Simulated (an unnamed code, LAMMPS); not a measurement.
# Glassy 69CaO-31Al2O3 (mol %) (141 atoms): support functions against a reference

Wanted: errors and times of a linear-scaling basis for glassy 69CaO-31Al2O3 (mol %) (141 atoms). A setting counts as converged where the r.m.s. difference of forces stays under 1 % of the r.m.s. force.

Method: Kohn-Sham DFT, PBE, PAW (set soft_2), plane waves, in the unnamed code.

## (1) The starting structure

The cell holds 141 atoms: 33 Ca, 30 Al and 78 O. Cell: a = 12.026 Å, b = 12.026 Å, c = 12.026 Å, α = 90.0°, β = 90.0°, γ = 90.0°. 141 atoms (33 Ca, 30 Al, 78 O) placed at random at 3.31 g/cm³, melted at 4000 K for 10 ps at fixed volume with the Morse and Coulomb pair potential with partial charges (Pedone, Malavasi, Menziani, Cormack and Segre, J. Phys. Chem. B 110, 11780 (2006)). Quenched from 4000 K to 300 K at 30 K/ps and fixed volume, held 10 ps at zero pressure, then minimised at fixed cell.

What the set-up can't give: The quench rate of 30 K/ps far exceeds what a furnace or splat quench reaches, so expect more defects and frozen-in strain than in a real sample. The network of bonds at the start is that of the classical potential that made the cell, and needn't be the one that DFT or experiment would give. Only the Γ point is sampled, in a cell whose shortest periodic width is 12 Å.

## (2) Making the structure

A classical potential supplies the starting structure, since it reaches far longer times than DFT.

This step: classical MD, Morse and Coulomb pair potential with partial charges (Pedone, Malavasi, Menziani, Cormack and Segre, J. Phys. Chem. B 110, 11780 (2006)) (LAMMPS 22 Jul 2025 - Update 4).

in.lmp reads:

```
# melt-quench of Ca33Al30O78
units metal
atom_style charge
boundary p p p
region box block 0 11.9258 0 11.9258 0 11.9258
create_box 3 box
mass 1 40.0780   # Ca
mass 2 26.9815   # Al
mass 3 15.9990   # O
create_atoms 1 random 33 439844 NULL overlap 1.5 maxtry 2000
create_atoms 2 random 30 439851 NULL overlap 1.5 maxtry 2000
create_atoms 3 random 78 439858 NULL overlap 1.5 maxtry 2000
pair_style hybrid/overlay pedone 5.5 coul/long 8.0
pair_coeff * * coul/long
pair_coeff 1 3 pedone 0.030211 2.241334 2.923245 5   # Ca-O
pair_coeff 2 3 pedone 0.361581 1.900442 2.164818 0.9   # Al-O
pair_coeff 3 3 pedone 0.042395 1.379316 3.618701 22   # O-O
set type 1 charge 1.2
set type 2 charge 1.8
set type 3 charge -1.2
kspace_style pppm 1.0e-4
neigh_modify delay 0 every 1 check yes
thermo_style custom step time temp pe press density
thermo_modify norm yes
timestep 0.002
thermo 100
min_style cg
minimize 1e-4 1e-4 200 2000
reset_timestep 0
velocity all create 4000 439845 mom yes dist gaussian
fix lim all nve/limit 0.05
fix lan all langevin 4000 4000 0.2 439846 zero yes
thermo 500
run 1000 post no
# [... 10 lines left out ...]
thermo 1666
fix md all npt temp 300 300 0.2 iso 0 0 2
run 5000 post no
unfix md
thermo 100
min_style cg
minimize 0 1e-3 2000 20000
write_dump all custom glass.dump id type xs ys zs modify sort id
```

Started as:

```
$ lmp -in in.lmp -log none -nocite
```

Numbers of over 12 decimals in the logs are rounded to 6 here.

Output:

```text
LAMMPS (22 Jul 2025 - Update 4)
Created orthogonal box = (0 0 0) to (11.9258 11.9258 11.9258)
Created 33 atoms
Created 30 atoms
Created 78 atoms
PPPM initialization ...
  G vector (1/distance) = 0.37390529
  grid = 12 12 12
  estimated relative force accuracy = 6.7961441e-05
   Step          Time           Temp          PotEng         Press         Density
         0   0              0             -0.91910346     1104514.9      3.3089912
        86   0.172          0             -10.455845      35628.265      3.3089912
Minimization stats:
  Stopping criterion = energy tolerance
[... 37 lines left out ...]
     71638   143.276        276.2058      -10.530467     -339.8841       3.2191414
     72667   145.334        330.4304      -10.528908      3502.8033      3.2273459
   Step          Time           Temp          PotEng         Press         Density
     72667   145.334        330.4304      -10.52891       3501.494       3.2273459
     72689   145.378        330.4304      -10.571727     -2929.6861      3.2273459
Minimization stats:
  Stopping criterion = linesearch alpha is zero
  Energy initial, next-to-last, final =
     -10.5289098776386  -10.5717270640736  -10.5717270640736
  Force two-norm initial, final = 13.12236 0.19175458
  Iterations, force evaluations = 22 73
```

## (3) Plane-wave single point

The first run fixes the reference, at a cutoff of 420 eV.

input.yaml reads:

```yaml
crystal:
  lattice:
    - [12.02553, 0.0, 0.0]
    - [0.0, 12.02553, 0.0]
    - [0.0, 0.0, 12.02553]
  atoms:
    - { symbol: Ca, position: [0.7158, 0.25035, 0.61677] }
    - { symbol: Ca, position: [0.12267, 0.75924, 0.55659] }
    - { symbol: Ca, position: [0.18273, 0.05459, 0.7558] }
    - { symbol: Ca, position: [0.70229, 0.4699, 0.36372] }
    - { symbol: Ca, position: [0.00735, 0.9798, 0.61302] }
    - { symbol: Ca, position: [0.94068, 0.21002, 0.5202] }
    - { symbol: Ca, position: [0.86412, 0.28198, 0.27742] }
    - { symbol: Ca, position: [0.50939, 0.99899, 0.39271] }
    - { symbol: Ca, position: [0.24479, 0.8935, 0.09111] }
    - { symbol: Ca, position: [0.46271, 0.16088, 0.63772] }
    - { symbol: Ca, position: [0.48538, 0.20519, 0.05677] }
    - { symbol: Ca, position: [0.42745, 0.70551, 0.17073] }
    - { symbol: Ca, position: [0.66458, 0.07928, 0.9343] }
    - { symbol: Ca, position: [0.09286, 0.29889, 0.72868] }
    - { symbol: Ca, position: [0.52355, 0.74096, 0.92904] }
    - { symbol: Ca, position: [0.82752, 0.75284, 0.39236] }
    - { symbol: Ca, position: [0.55647, 0.3367, 0.84069] }
    - { symbol: Ca, position: [0.01302, 0.38834, 0.00518] }
    - { symbol: Ca, position: [0.89109, 0.45919, 0.50021] }
    - { symbol: Ca, position: [0.69796, 0.57185, 0.16977] }
    - { symbol: Ca, position: [0.73018, 0.59419, 0.70464] }
    - { symbol: Ca, position: [0.04251, 0.74681, 0.17038] }
    - { symbol: Ca, position: [0.00399, 0.94102, 0.95168] }
    - { symbol: Ca, position: [0.93555, 0.6529, 0.95339] }
    - { symbol: Ca, position: [0.20086, 0.60102, 0.00311] }
    - { symbol: Ca, position: [0.68117, 0.96868, 0.69926] }
    - { symbol: Ca, position: [0.96953, 0.98783, 0.33615] }
    - { symbol: Ca, position: [0.59702, 0.24688, 0.32952] }
    - { symbol: Ca, position: [0.12259, 0.10915, 0.21133] }
    - { symbol: Ca, position: [0.42092, 0.9602, 0.86181] }
    - { symbol: Ca, position: [0.35839, 0.61785, 0.77243] }
    - { symbol: Ca, position: [0.26496, 0.37832, 0.15403] }
    [... 103 atom lines left out ...]
    - { symbol: O, position: [0.77194, 0.29718, 0.44127] }
    - { symbol: O, position: [0.85399, 0.03613, 0.4957] }
    - { symbol: O, position: [0.11306, 0.77526, 0.96546] }
    - { symbol: O, position: [0.40608, 0.62836, 0.35918] }
    - { symbol: O, position: [0.15402, 0.64218, 0.78995] }
    - { symbol: O, position: [0.74975, 0.44115, 0.81151] }
kpoints:
  mp_grid: { grid: [1, 1, 1] }
hamiltonian:
  xc: pbe
scf:
  occupations: { method: gaussian, width: 0.05 }
output:
  forces: true
  stress: true
  populations: true
  dos:
    method: { smearing: { sigma: 0.1 } }
    de: 0.1
    projected: { site_lists: { Al: [Al], Ca: [Ca], O: [O] } }
  eigenvalues: true
  write_density: true
  write_potential: true
  volumetric_format: npy
```

Started as:

```
$ dft run input.yaml --threads 8 --pin off --max-ram 15872MiB --backend cpu --events-out ev --progress --plain --runs-dir out
```

Output:

```text
Engine: dft, aarch64-unknown-linux-gnu
Pseudopotentials: kind: paw
Pseudopotential: Ca, paw, valence charge 10, recommended cutoff 420 eV (normal), Ca.paw
Pseudopotential: Al, paw, valence charge 3, recommended cutoff 420 eV (normal), Al.paw
Pseudopotential: O, paw, valence charge 6, recommended cutoff 420 eV (normal), O.paw
Functional definition: PBE
  parameter kappa = 0.804
  parameter beta = 0.066725
  exchange = pbe_x(kappa = kappa, mu = beta*pi^2/3)
  correlation = pbe_c(beta = beta)
Crystal: 141 atoms, lattice volume = 1739.052 Å³
Basis set: ecut = 420 eV, 33881 PW (Γ), exchange–correlation on 162×162×162 points (8 copies of the dense FFT grid, shifted against one another)
Bands: 585, of which v1, the nominal top of the filled ones, is band 444 counted from 1 (443 counted from 0)
Symmetry: 1 space group operations
Space group: P1 (ITA 1), of the structure as read, at distance tolerance 1.2e-4 Å
k-points: 1
Non-local potential: Ca, projectors of the file, l = 0: 3, l = 1: 2, l = 2: 2
Non-local potential: Al, projectors of the file, l = 0: 2, l = 1: 2, l = 2: 1
Non-local potential: O, projectors of the file, l = 0: 2, l = 1: 2, l = 2: 1
PAW form: soft (Blöchl's): semilocal exchange-correlation on the pseudo side does not see the compensation charge
PAW one-centre angular grid: Ca, 110 points (default); XC on 64 Gauss nodes
PAW one-centre angular grid: Al, 110 points (default); XC on 64 Gauss nodes
PAW one-centre angular grid: O, 110 points (default); XC on 64 Gauss nodes
Initial density: superposition of atomic densities (neutral atoms: chi_scale 0, normalization atom), corrected by the library's trained network
Initial wavefunctions: pseudopotential atomic-orbital guess
Functional: x = pbe(κ = 0.804, μ = 0.219515), c = pbe(β = 0.066725)
SCF iter   1: F=—  HF=-120548.784069 eV  |F-HF|=—  |Δ(HF+E_count)|=         —  Δρ=1.99e-3  dr2=8.64e-2  ethr=1.77e-3  ⟨swp⟩=6.0  Hψ=2462  notcnv=0  defer=112
preconditioner: auto → Resta (q_TF=auto, 2.439 Å⁻¹)  ε∞=3.6  [insulator: Δε(μ)=3.303 eV  Ē_g=15.721 eV  σ=0.050 eV  W_gap=1.00  n_scr=436 (ndim 8)  ℏωp=25.5 eV  f_vac=0.017  D(μ)=0.00/eV (n_scr^D=0)  ε∞_Penn≈3.6]
SCF iter   2: F=—  HF=-120548.781762 eV  |F-HF|=—  |Δ(HF+E_count)|=   2.31e-3  Δρ=1.16e-3  dr2=2.13e-2  ethr=9.73e-6  ⟨swp⟩=2.0  Hψ=985  notcnv=0  defer=112
SCF iter   3: F=—  HF=-120548.784592 eV  |F-HF|=—  |Δ(HF+E_count)|=   2.83e-3  Δρ=5.31e-4  dr2=6.36e-3  ethr=2.40e-6  ⟨swp⟩=2.0  Hψ=689  notcnv=0  defer=112
SCF iter   4: F=—  HF=-120548.786191 eV  |F-HF|=—  |Δ(HF+E_count)|=   1.60e-3  Δρ=1.92e-4  dr2=6.45e-4  ethr=7.16e-7  ⟨swp⟩=2.0  Hψ=686  notcnv=0  defer=112
SCF iter   5: F=—  HF=-120548.786188 eV  |F-HF|=—  |Δ(HF+E_count)|=   2.63e-6  Δρ=9.15e-5  dr2=1.41e-4  ethr=7.26e-8  ⟨swp⟩=2.0  Hψ=699  notcnv=0  defer=112
SCF iter   6: F=—  HF=-120548.786195 eV  |F-HF|=—  |Δ(HF+E_count)|=   6.92e-6  Δρ=3.47e-5  dr2=2.04e-5  ethr=1.59e-8  ⟨swp⟩=2.0  Hψ=684  notcnv=0  defer=112
SCF iter   7: F=—  HF=-120548.790995 eV  |F-HF|=—  |Δ(HF+E_count)|=   4.80e-3  Δρ=1.98e-5  dr2=5.61e-6  ethr=2.30e-9  ⟨swp⟩=2.0  Hψ=1028  notcnv=0  defer=133
SCF iter   8: F=—  HF=-120548.790995 eV  |F-HF|=—  |Δ(HF+E_count)|=   5.33e-7  Δρ=6.48e-6  dr2=5.58e-7  ethr=6.32e-10  ⟨swp⟩=2.0  Hψ=688  notcnv=0  defer=133
SCF iter   9: F=—  HF=-120548.790996 eV  |F-HF|=—  |Δ(HF+E_count)|=   5.93e-7  Δρ=4.57e-6  dr2=3.07e-7  ethr=6.28e-11  ⟨swp⟩=2.0  Hψ=842  notcnv=0  defer=133
SCF iter  10: F=-120548.790996 eV  HF=-120548.790996 eV  |F-HF|=6.87e-9  |Δ(HF+E_count)|=   3.85e-8  Δρ=1.04e-6  dr2=1.43e-8  ethr=1.13e-11  ⟨swp⟩=17.0  Hψ=4999  notcnv=0
SCF 1 converged in 10 iterations: F = -120548.790996 eV  dr2 = 1.43e-8
  greatest PAW one-centre occupation: 0.995 electrons in one spin orbital (limit 2), on the Ca atom at site 20 (counted from 0), in its partial waves of l = 0
SCF converged after 10 iterations
Free energy (F): -120548.790996 eV
Harris-Foulkes:  -120548.790996 eV  (|F-HF|=6.87e-9)
Internal energy: -120548.790996 eV  (E = F + TS)
E sigma→0 (E₀):  -120548.790996 eV
Fermi energy:    8.546106 eV
--- Per-component energies (eV) ---
  E_band       = -4135.110326
  E_kinetic    = 23894.463244
  E_local      = -50410.106695  (includes V_loc(G=0)·N_el)
  E_nonlocal   = 6150.668118
  E_hartree    = 17676.356211
  E_xc         = -11620.902695
  E_vxc        = -14050.817791  (∫ρ·V_xc dr)
  E_paw        = -54722.024258  (= ΣΔE_a)
  E_vpaw       = -5072.223627  (= ΣTr[D̂ρ^β])
  E_aug_tail   = 0.194172  (compensation charges beyond the density's cutoff)
  E_ewald      = -51517.439092
  E_smearing   = -0.000000  (= −TS)
  E_closure    = 0.000000  (closes the sum)
  Σ components = -120548.790996   (vs F -120548.790996, Δ=0.00e0)
--- Forces (eV/Å), atoms counted from 1 ---
  atom   1  Ca    -0.08259695     0.30773376    -0.18066786
  atom   2  Ca     0.17285059    -0.15731237     0.12454013
  atom   3  Ca     0.06823524    -0.36591354     0.40735232
  atom   4  Ca    -0.47199514     0.10470897     0.82900831
  atom   5  Ca    -0.58370349    -0.18217706     0.43709398
  atom   6  Ca     0.62950174    -0.36720900    -0.23994187
  atom   7  Ca     0.09689557     0.04990223    -0.38688136
  atom   8  Ca    -0.88965920    -0.16892275    -0.26321186
  atom   9  Ca     0.01077896     0.69518807    -0.28524191
  atom  10  Ca    -0.11914136     0.20020386    -0.29137513
  atom  11  Ca    -0.16813432     0.36426872     0.39535130
  atom  12  Ca    -0.01454792    -0.29846434     0.77013684
  atom  13  Ca     0.75116443     0.24209381     0.32902049
  atom  14  Ca    -0.00762772     0.03359126    -0.31719322
[...]
atom 140  O      0.93669041    -0.24337940     0.50211319
  atom 141  O     -1.37353418     0.29867594    -0.46079788
  max |Σ_I F_I| component: 3.05e-4 eV/Å
--- Stress (GPa, compression-positive) ---
        6.860012      -1.058293      -0.639234
       -1.058297       6.661486       0.399161
       -0.639227       0.399159       5.994990
  P = ⅓ Tr σ = 6.5055 GPa (65.055 kbar)
--- Band table (eV) ---
  k-point 0: bands = ["-32.3631", "-32.3442", "-32.3081", "-32.2763", [... 569 levels ...], "14.5127", "14.5308", "14.5391", "14.5561", "14.5627", "14.5908", "14.6050", "14.6116", "14.6441", "14.6554", "14.6746", "14.6972"]
--- Löwdin populations: 141 sites ---
  site symbol       q [e]
     0     Ca      8.2615
     1     Ca      8.2136
     2     Ca      8.2679
[...]
140      O      6.9724
  spilling = 0.014073 (of n_electrons = 888.000000)
```

It took 48 s on 8 threads of Arm Neoverse N1, shared host; peak memory 2.7 GiB; 6.1 min of CPU time.

The run gave:

| Quantity | Value |
| --- | --- |
| free energy | -120548.7910 eV |
| free energy per atom | -854.9560 eV/atom |
| SCF cycles | 10 |
| pressure | 6.505 GPa |
| r.m.s. force component | 0.6151 eV/Å |
| longest force | 2.458 eV/Å |
| Fermi energy | 8.546 eV |
| gap (highest filled to lowest empty level) | 3.323 eV |
| spilling of the projection | 0.01407 |

The r.m.s. force component of 0.62 eV/Å and the pressure of 6.5 GPa set the scale for the differences below.

## (4) Support functions low

The cell is solved in localised support functions.

This step: Kohn-Sham DFT, PBE, PAW (set soft_2), localised support functions (low) (unnamed code).

input.yaml, the sections that differ from step 3:

```yaml
scf:
  occupations: { method: gaussian, width: 0.05 }
  eigensolver: { kind: { support_functions: { accuracy: low } } }
  max_iter: 150
output:
  forces: true
  eigenvalues: true
# crystal, kpoints, hamiltonian: as in step 3
```

Output:

```text
Warning: scf.eigensolver.kind.support_functions: disabling space-group detection — the functions' gradient is summed over unrotated k-points, so no spatial operation reduces the k-mesh or symmetrises the density; time reversal is kept, so that k and −k are solved as one point where they differ and the mesh holds both, and exact exchange and, on two spinor components, a DFT+U term hold to it where the run has them: [...]
settings of this run that can trade accuracy for cost: scf.eigensolver.kind.support_functions; scf.eigensolver.kind.support_functions.accuracy: low [...]
[...]
Crystal: 141 atoms, lattice volume = 1739.052 Å³
Basis set: ecut = 420 eV, 33881 PW (Γ), exchange–correlation on 180×180×180 points (8 copies of the dense FFT grid, shifted against one another)
Bands: 533, of which v1, the nominal top of the filled ones, is band 444 counted from 1 (443 counted from 0)
Symmetry: 1 space group operations
k-points: 1
[...]
SCF iter   1: F=—  HF=-120493.399366 eV  |F-HF|=—  |Δ(HF+E_count)|=         —  Δρ=7.96e-2  dr2=1.59e2  ethr=1.00e-1
[...]
SCF iter  12: F=—  HF=-120549.344391 eV  |F-HF|=—  |Δ(HF+E_count)|=   4.47e-3  Δρ=4.71e-5  dr2=8.27e-5  ethr=3.58e-8  κ⁻¹=2.7e-5(r=7)
SCF iter  13: F=-120549.347928 eV  HF=-120549.347936 eV  |F-HF|=7.66e-6  |Δ(HF+E_count)|=   3.55e-3  Δρ=2.39e-5  dr2=1.47e-5  ethr=9.31e-9
SCF 1 converged in 13 iterations: F = -120549.389705 eV  dr2 = 1.47e-5
[...]
SCF converged after 13 iterations
Stability not checked: this state was not tested for a lower state beside it, because the mixer in use, unlike msr1, does not test its closes by its own steps (another_mixer; see scf.mixing.algorithm and scf.lower_state_search)
Free energy (F): -120549.389705 eV
[...]
Internal energy: -120549.389705 eV  (E = F + TS)
E sigma→0 (E₀):  -120549.389705 eV
Fermi energy:    8.546323 eV
[...]
Σ components = -120549.389705   (vs F -120549.389705, Δ=0.00e0)
--- Forces (eV/Å), atoms counted from 1 ---
  atom   1  Ca    -0.08244469     0.30803626    -0.18079516
  atom   2  Ca     0.17332765    -0.15673457     0.12452993
  atom   3  Ca     0.06770797    -0.36524234     0.40779778
  atom   4  Ca    -0.47204467     0.10449731     0.82788451
[...]
atom 141  O     -1.37491966     0.29870006    -0.45953739
  max |Σ_I F_I| component: 3.25e-3 eV/Å
--- Band table (eV) ---
[...]
```

It took 2.8 min on 8 threads; peak memory 5.5 GiB; 22 min of CPU time.

The program notes that the band table was not solved further than the SCF left it and it switched symmetry off.

Keys that differ from the reference: support_functions.accuracy = "low" and scf.max_iter = 150.

Forces differ from the reference by 0.68 meV/Å r.m.s., 0.11 % of their size, well within a tolerance of 1 %; the energy by -4.2 meV/atom. It took 2.8 min and 13 cycles; the reference's time can't be set against it, since the two runs asked for unlike analyses.

## (5) Support functions medium

With localised support functions most steps grow linearly with size, though the diagonalisation grows faster unless the density matrix is cut; this run measures error and cost at this size. Besides, the program derives a nominal cutoff of 464 eV for this run, against the reference's 420.

This step: Kohn-Sham DFT, PBE, PAW (set soft_2), localised support functions (medium) (unnamed code).

input.yaml, the sections that differ from step 4:

```yaml
scf:
  occupations: { method: gaussian, width: 0.05 }
  eigensolver: { kind: { support_functions: { accuracy: medium } } }
  max_iter: 150
# crystal, kpoints, hamiltonian, output: as in step 4
```

Output:

```text
[...]
Warning: basis.ecutwfc = 464 eV, auto-derived: no grid that the accuracy of the support functions lays serves the files at the lower one that their records recommend; a deck with other species or settings can derive another value
[...]
Crystal: 141 atoms, lattice volume = 1739.052 Å³
Basis set: ecut = 464 eV, 39607 PW (Γ), exchange–correlation on 180×180×180 points (8 copies of the dense FFT grid, shifted against one another)
Bands: 533, of which v1, the nominal top of the filled ones, is band 444 counted from 1 (443 counted from 0)
Symmetry: 1 space group operations
k-points: 1
[...]
SCF iter   1: F=—  HF=-120493.408316 eV  |F-HF|=—  |Δ(HF+E_count)|=         —  Δρ=7.96e-2  dr2=1.59e2  ethr=1.00e-1
[...]
SCF iter  14: F=—  HF=-120549.350951 eV  |F-HF|=—  |Δ(HF+E_count)|=   2.90e-3  Δρ=1.07e-5  dr2=3.35e-6  ethr=1.66e-9  κ⁻¹=2.9e-5(r=7)
SCF iter  15: F=-120549.350951 eV  HF=-120549.350952 eV  |F-HF|=5.07e-7  |Δ(HF+E_count)|=   1.43e-7  Δρ=4.73e-6  dr2=9.15e-7  ethr=3.78e-10
SCF 1 converged in 15 iterations: F = -120549.389851 eV  dr2 = 9.15e-7
[...]
SCF converged after 15 iterations
[...]
Free energy (F): -120549.389851 eV
[...]
Internal energy: -120549.389851 eV  (E = F + TS)
E sigma→0 (E₀):  -120549.389851 eV
Fermi energy:    8.546230 eV
[...]
Σ components = -120549.389851   (vs F -120549.389851, Δ=0.00e0)
--- Forces (eV/Å), atoms counted from 1 ---
  atom   1  Ca    -0.08246767     0.30832838    -0.18110080
  atom   2  Ca     0.17280471    -0.15692863     0.12452542
  atom   3  Ca     0.06736482    -0.36530497     0.40752446
  atom   4  Ca    -0.47188838     0.10435890     0.82797898
[...]
atom 141  O     -1.37485333     0.29884656    -0.45948451
  max |Σ_I F_I| component: 3.17e-3 eV/Å
--- Band table (eV) ---
[...]
```

Wall time 3.1 min (8 threads); peak memory 5.5 GiB; 24 min of CPU time.

Keys that differ from the reference: support_functions.accuracy = "medium" and scf.max_iter = 150.

Forces differ from the reference by 0.63 meV/Å r.m.s., 0.10 % of their size, well within a tolerance of 1 %; the energy by -4.2 meV/atom. It took 3.1 min and 15 cycles; the reference's time can't be set against it, since the two runs asked for unlike analyses.

(Part 1 of 3 ends here.)

[Logs are printed without paths, hosts, clocks, repeated set-up lines and the standing remarks that a program may print on its own settings, such as how far it seeks lower states.]

[Hosts, paths, dates, database ids (printed as entryN), source tags and the programs' standing remarks are cut or masked in the printed files.]
